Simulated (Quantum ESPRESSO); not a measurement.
# Moments of CuCO3 from a parallel start, part 2 of 2

Aim: the moments that CuCO3 holds when they start parallel.

Quantum ESPRESSO 7.5; PBE; plane waves with GBRV 1.5 PBE potentials, no spin-orbit coupling.

So far, absolute magnetization (μB): step 2 (run 1 (ferro +)) 0.59.

## 6. The lowest state again, with its states saved

pw.in

```
&CONTROL
  calculation = 'scf'
  prefix = 'pwscf'
  outdir = './tmp'
  pseudo_dir = './pseudo'
  disk_io = 'low'
  tprnfor = .true.
  tstress = .true.
/
&SYSTEM
  ibrav = 0
  celldm(1) = 8
  nat = 5
  ntyp = 3
  ecutwfc = 40
  ecutrho = 280
  nbnd = 34
  occupations = 'smearing'
  smearing = 'fd'
  degauss = 0.00999582
  nspin = 2
  starting_magnetization(1) = 0.0526
  starting_magnetization(2) = 0
  starting_magnetization(3) = 0
/
&ELECTRONS
  conv_thr = 1d-08
  electron_maxstep = 150
  mixing_beta = 0.3
/
ATOMIC_SPECIES
Cu     63.5460 cu_pbe_v1.2.uspp.F.UPF
C      12.0110 c_pbe_v1.2.uspp.F.UPF
O      15.9990 o_pbe_v1.2.uspp.F.UPF
CELL_PARAMETERS alat
   0.9369233780003   -0.5693990477894    0.0000000000000
   0.9369233780003    0.5693990477894    0.0000000000000
  -0.1141092223094    0.0000000000000    0.7212994855706
ATOMIC_POSITIONS crystal
Cu      0.4365460000    0.4365460000    0.4621060000
C       0.0214640000    0.0214640000    0.1105880000
O       0.7069100000    0.1716470000    0.9776150000
O       0.1716470000    0.7069100000    0.9776150000
O       0.1534340000    0.1534340000    0.3870780000
K_POINTS automatic
8 8 8 0 0 0
```

Launch:

```bash
OMP_NUM_THREADS=1 mpirun -n 2 pw.x -nk 2 -in pw.in > pw.out
```

Log:

```text
     [... lines left out ...]
Program PWSCF v.7.5 starts
     [... lines left out ...]
     number of atoms/cell      =            5
     [... lines left out ...]
     number of electrons       =        41.00
     number of Kohn-Sham states=           34
     kinetic-energy cutoff     =      40.0000  Ry
     charge density cutoff     =     280.0000  Ry
     scf convergence threshold =      1.0E-08
     [... lines left out ...]
      2 Sym. Ops. (no inversion) found
     [... lines left out ...]
     number of k points=   150  Fermi-Dirac smearing, width (Ry)=  0.0100
     [... lines left out ...]
     iteration # 16     ecut=    40.00 Ry     beta= 0.30
     [... lines left out ...]
     Magnetic moment per site  (integrated on atomic sphere of radius R)
     atom   1 (R=0.193)  charge= 16.4839  magn=  0.3694
     atom   2 (R=0.121)  charge=  1.1783  magn=  0.0000
     atom   3 (R=0.121)  charge=  3.1118  magn=  0.0512
     atom   4 (R=0.121)  charge=  3.1118  magn=  0.0512
     atom   5 (R=0.121)  charge=  3.1360  magn=  0.0185
     [... lines left out ...]
     the Fermi energy is     4.7463 ev
!    total energy              =    -512.05764824 Ry
     estimated scf accuracy    <          8.4E-09 Ry
     smearing contrib. (-TS)   =      -0.00899977 Ry
     [... lines left out ...]
     total magnetization       =     0.56 Bohr mag/cell
     absolute magnetization    =     0.59 Bohr mag/cell
     convergence has been achieved in  16 iterations
     [... lines left out ...]
     Total force =     0.010288     Total SCF correction =     0.000114
     [... lines left out ...]
          total   stress  (Ry/bohr**3)                   (kbar)     P=        7.47
     [... lines left out ...]
```

Elapsed: 1.8 min, on 2 MPI ranks of Intel Xeon 6975P-C (Granite Rapids), shared host; peak memory 0.55 GiB; 3.6 min of CPU time.

Numbers from this step:

```yaml
smearing_term_ts: 0.1224 eV
pressure: 0.7472 GPa
magnetization: 0.558 μB
absolute_magnetization: 0.59 μB
final_state: ferromagnetic
largest_moment: 0.3694 μB
```

## 7. Projections on atomic orbitals

projwfc.x projects the saved states on orthogonalised atomic orbitals of the pseudopotential files.

Log:

```text
[banner, memory and clock lines left out]
Program PROJWFC v.7.5 starts

     [... lines left out ...]
     IMPORTANT: XC functional enforced from input :
     Exchange-correlation= PBE
                           (   1   4   3   4   0   0   0)
     Any further DFT definition will be discarded
     Please, verify this is what you really want

     G-vector sticks info

     Check: negative core charge=   -0.000003

     Gaussian broadening (read from input): ngauss,degauss=   0    0.010000

     Calling projwave ....

  Problem Sizes
  natomwfc =           29
  nbnd     =           34
  nkstot   =          300
  npwx     =         1698
  nkb      =           65

     Atomic states used for projection
     (read from pseudopotential files):

     state #   1: atom   1 (Cu ), wfc  1 (l=0 m= 1)
     state #   2: atom   1 (Cu ), wfc  2 (l=1 m= 1)
     state #   3: atom   1 (Cu ), wfc  2 (l=1 m= 2)
     state #   4: atom   1 (Cu ), wfc  2 (l=1 m= 3)
     state #   5: atom   1 (Cu ), wfc  3 (l=2 m= 1)
     state #   6: atom   1 (Cu ), wfc  3 (l=2 m= 2)
     state #   7: atom   1 (Cu ), wfc  3 (l=2 m= 3)
     state #   8: atom   1 (Cu ), wfc  3 (l=2 m= 4)
     state #   9: atom   1 (Cu ), wfc  3 (l=2 m= 5)
     state #  10: atom   1 (Cu ), wfc  4 (l=0 m= 1)
     state #  11: atom   1 (Cu ), wfc  5 (l=1 m= 1)
     state #  12: atom   1 (Cu ), wfc  5 (l=1 m= 2)
     state #  13: atom   1 (Cu ), wfc  5 (l=1 m= 3)
     state #  14: atom   2 (C  ), wfc  1 (l=0 m= 1)
     state #  15: atom   2 (C  ), wfc  2 (l=1 m= 1)
     state #  16: atom   2 (C  ), wfc  2 (l=1 m= 2)
     state #  17: atom   2 (C  ), wfc  2 (l=1 m= 3)
     state #  18: atom   3 (O  ), wfc  1 (l=0 m= 1)
     state #  19: atom   3 (O  ), wfc  2 (l=1 m= 1)
     state #  20: atom   3 (O  ), wfc  2 (l=1 m= 2)
     state #  21: atom   3 (O  ), wfc  2 (l=1 m= 3)
     state #  22: atom   4 (O  ), wfc  1 (l=0 m= 1)
     state #  23: atom   4 (O  ), wfc  2 (l=1 m= 1)
     state #  24: atom   4 (O  ), wfc  2 (l=1 m= 2)
     state #  25: atom   4 (O  ), wfc  2 (l=1 m= 3)
     state #  26: atom   5 (O  ), wfc  1 (l=0 m= 1)
     state #  27: atom   5 (O  ), wfc  2 (l=1 m= 1)
     state #  28: atom   5 (O  ), wfc  2 (l=1 m= 2)
     state #  29: atom   5 (O  ), wfc  2 (l=1 m= 3)

 [... projections of the bands left out ...]

Lowdin Charges:

     Atom #   1: total charge =  18.5274, s =  2.4150, p =  6.8299, d =  9.2825,
                 spin up      =   9.4430, s =  1.2054,
                 spin up      =   9.4430, p =  3.4139, pz=  1.1593, px=  1.1101, py=  1.1446,
                 spin up      =   9.4430, d =  4.8237, dz2=  0.9798, dxz=  0.9840, dyz=  0.8958, dx2-y2=  0.9797, dxy=  0.9844,
                 spin down    =   9.0844, s =  1.2096,
                 spin down    =   9.0844, p =  3.4160, pz=  1.1604, px=  1.1109, py=  1.1447,
                 spin down    =   9.0844, d =  4.4588, dz2=  0.9716, dxz=  0.9727, dyz=  0.5856, dx2-y2=  0.9619, dxy=  0.9669,
                 polarization =   0.3587, s = -0.0042, p = -0.0021, d =  0.3649,
     Atom #   2: total charge =   3.2787, s =  0.8075, p =  2.4711, d =  0.0000,
                 spin up      =   1.6371, s =  0.4033,
                 spin up      =   1.6371, p =  1.2339, pz=  0.4152, px=  0.4117, py=  0.4070,
                 spin up      =   1.6371, d =  0.0000, dz2=  0.0000, dxz=  0.0000, dyz=  0.0000, dx2-y2=  0.0000, dxy=  0.0000,
                 spin down    =   1.6415, s =  0.4043,
                 spin down    =   1.6415, p =  1.2373, pz=  0.4163, px=  0.4128, py=  0.4081,
                 spin down    =   1.6415, d =  0.0000, dz2=  0.0000, dxz=  0.0000, dyz=  0.0000, dx2-y2=  0.0000, dxy=  0.0000,
                 polarization =  -0.0044, s = -0.0010, p = -0.0034, d =  0.0000,
     Atom #   3: total charge =   6.2877, s =  1.5938, p =  4.6939, d =  0.0000,
                 spin up      =   3.1872, s =  0.8002,
                 spin up      =   3.1872, p =  2.3870, pz=  0.7962, px=  0.8600, py=  0.7308,
                 spin up      =   3.1872, d =  0.0000, dz2=  0.0000, dxz=  0.0000, dyz=  0.0000, dx2-y2=  0.0000, dxy=  0.0000,
                 spin down    =   3.1005, s =  0.7935,
                 spin down    =   3.1005, p =  2.3070, pz=  0.7558, px=  0.8515, py=  0.6996,
                 spin down    =   3.1005, d =  0.0000, dz2=  0.0000, dxz=  0.0000, dyz=  0.0000, dx2-y2=  0.0000, dxy=  0.0000,
                 polarization =   0.0867, s =  0.0067, p =  0.0800, d =  0.0000,
     Atom #   4: total charge =   6.2877, s =  1.5938, p =  4.6939, d =  0.0000,
                 spin up      =   3.1872, s =  0.8002,
                 spin up      =   3.1872, p =  2.3870, pz=  0.7962, px=  0.8600, py=  0.7308,
                 spin up      =   3.1872, d =  0.0000, dz2=  0.0000, dxz=  0.0000, dyz=  0.0000, dx2-y2=  0.0000, dxy=  0.0000,
                 spin down    =   3.1005, s =  0.7935,
                 spin down    =   3.1005, p =  2.3070, pz=  0.7558, px=  0.8515, py=  0.6996,
                 spin down    =   3.1005, d =  0.0000, dz2=  0.0000, dxz=  0.0000, dyz=  0.0000, dx2-y2=  0.0000, dxy=  0.0000,
                 polarization =   0.0867, s =  0.0067, p =  0.0800, d =  0.0000,
     Atom #   5: total charge =   6.3584, s =  1.6277, p =  4.7307, d =  0.0000,
                 spin up      =   3.1961, s =  0.8140,
                 spin up      =   3.1961, p =  2.3821, pz=  0.7533, px=  0.7309, py=  0.8979,
                 spin up      =   3.1961, d =  0.0000, dz2=  0.0000, dxz=  0.0000, dyz=  0.0000, dx2-y2=  0.0000, dxy=  0.0000,
                 spin down    =   3.1623, s =  0.8137,
                 spin down    =   3.1623, p =  2.3486, pz=  0.7468, px=  0.7136, py=  0.8882,
                 spin down    =   3.1623, d =  0.0000, dz2=  0.0000, dxz=  0.0000, dyz=  0.0000, dx2-y2=  0.0000, dxy=  0.0000,
                 polarization =   0.0338, s =  0.0004, p =  0.0335, d =  0.0000,
     Spilling Parameter:   0.0063
```

The job ended after 3.3 s (2 MPI ranks; peak memory 0.13 GiB; 6.5 s of CPU time).

```csv
atom,moment in the sphere (μB),Löwdin moment (μB),Löwdin charge (e)
Cu1,0.369,0.359,18.527
C2,0.000,-0.004,3.279
O3,0.051,0.087,6.288
O4,0.051,0.087,6.288
O5,0.018,0.034,6.358
```

## 8. Summary of results

| Quantity | Value |
| --- | --- |
| state found | ferromagnetic (from ferro +) |
| largest site moment | 0.369 μB |
| state without moments | 4.10 meV a seeded atom higher |

In words: At this level spin polarisation gains little. The largest moment reads 0.37 μB in the sphere and 0.36 μB by Löwdin projection; a site moment hangs on how space is shared out. No opposed start was run, so this says nothing of the order that the crystal takes. Energies are free energies at an electronic temperature of 1580 K, which lowers moments and differences where the moments are itinerant. No Hubbard term acts here. In such compounds local and semilocal functionals without one often delocalise the d electrons, and can shrink or lose moments and miss the size, sign and order of the couplings. The smearing term is large for its width, so states at the Fermi level are partly filled: at this level the cell is a metal or has a gap of a few widths at most.

[Logs and program files are shortened in this print: banners, set-up blocks, solver, clock and traceback lines can be left out without a mark of their own.]

[Logs are printed without paths, hosts, clocks, repeated set-up lines and the standing remarks that a program may print on its own settings, such as how far it seeks lower states.]

[Hosts, paths, dates, database ids (printed as entryN), source tags and the programs' standing remarks are cut or masked in the printed files.]

[Where a cell is said to come from a database of computed structures, the database is the Materials Project.]
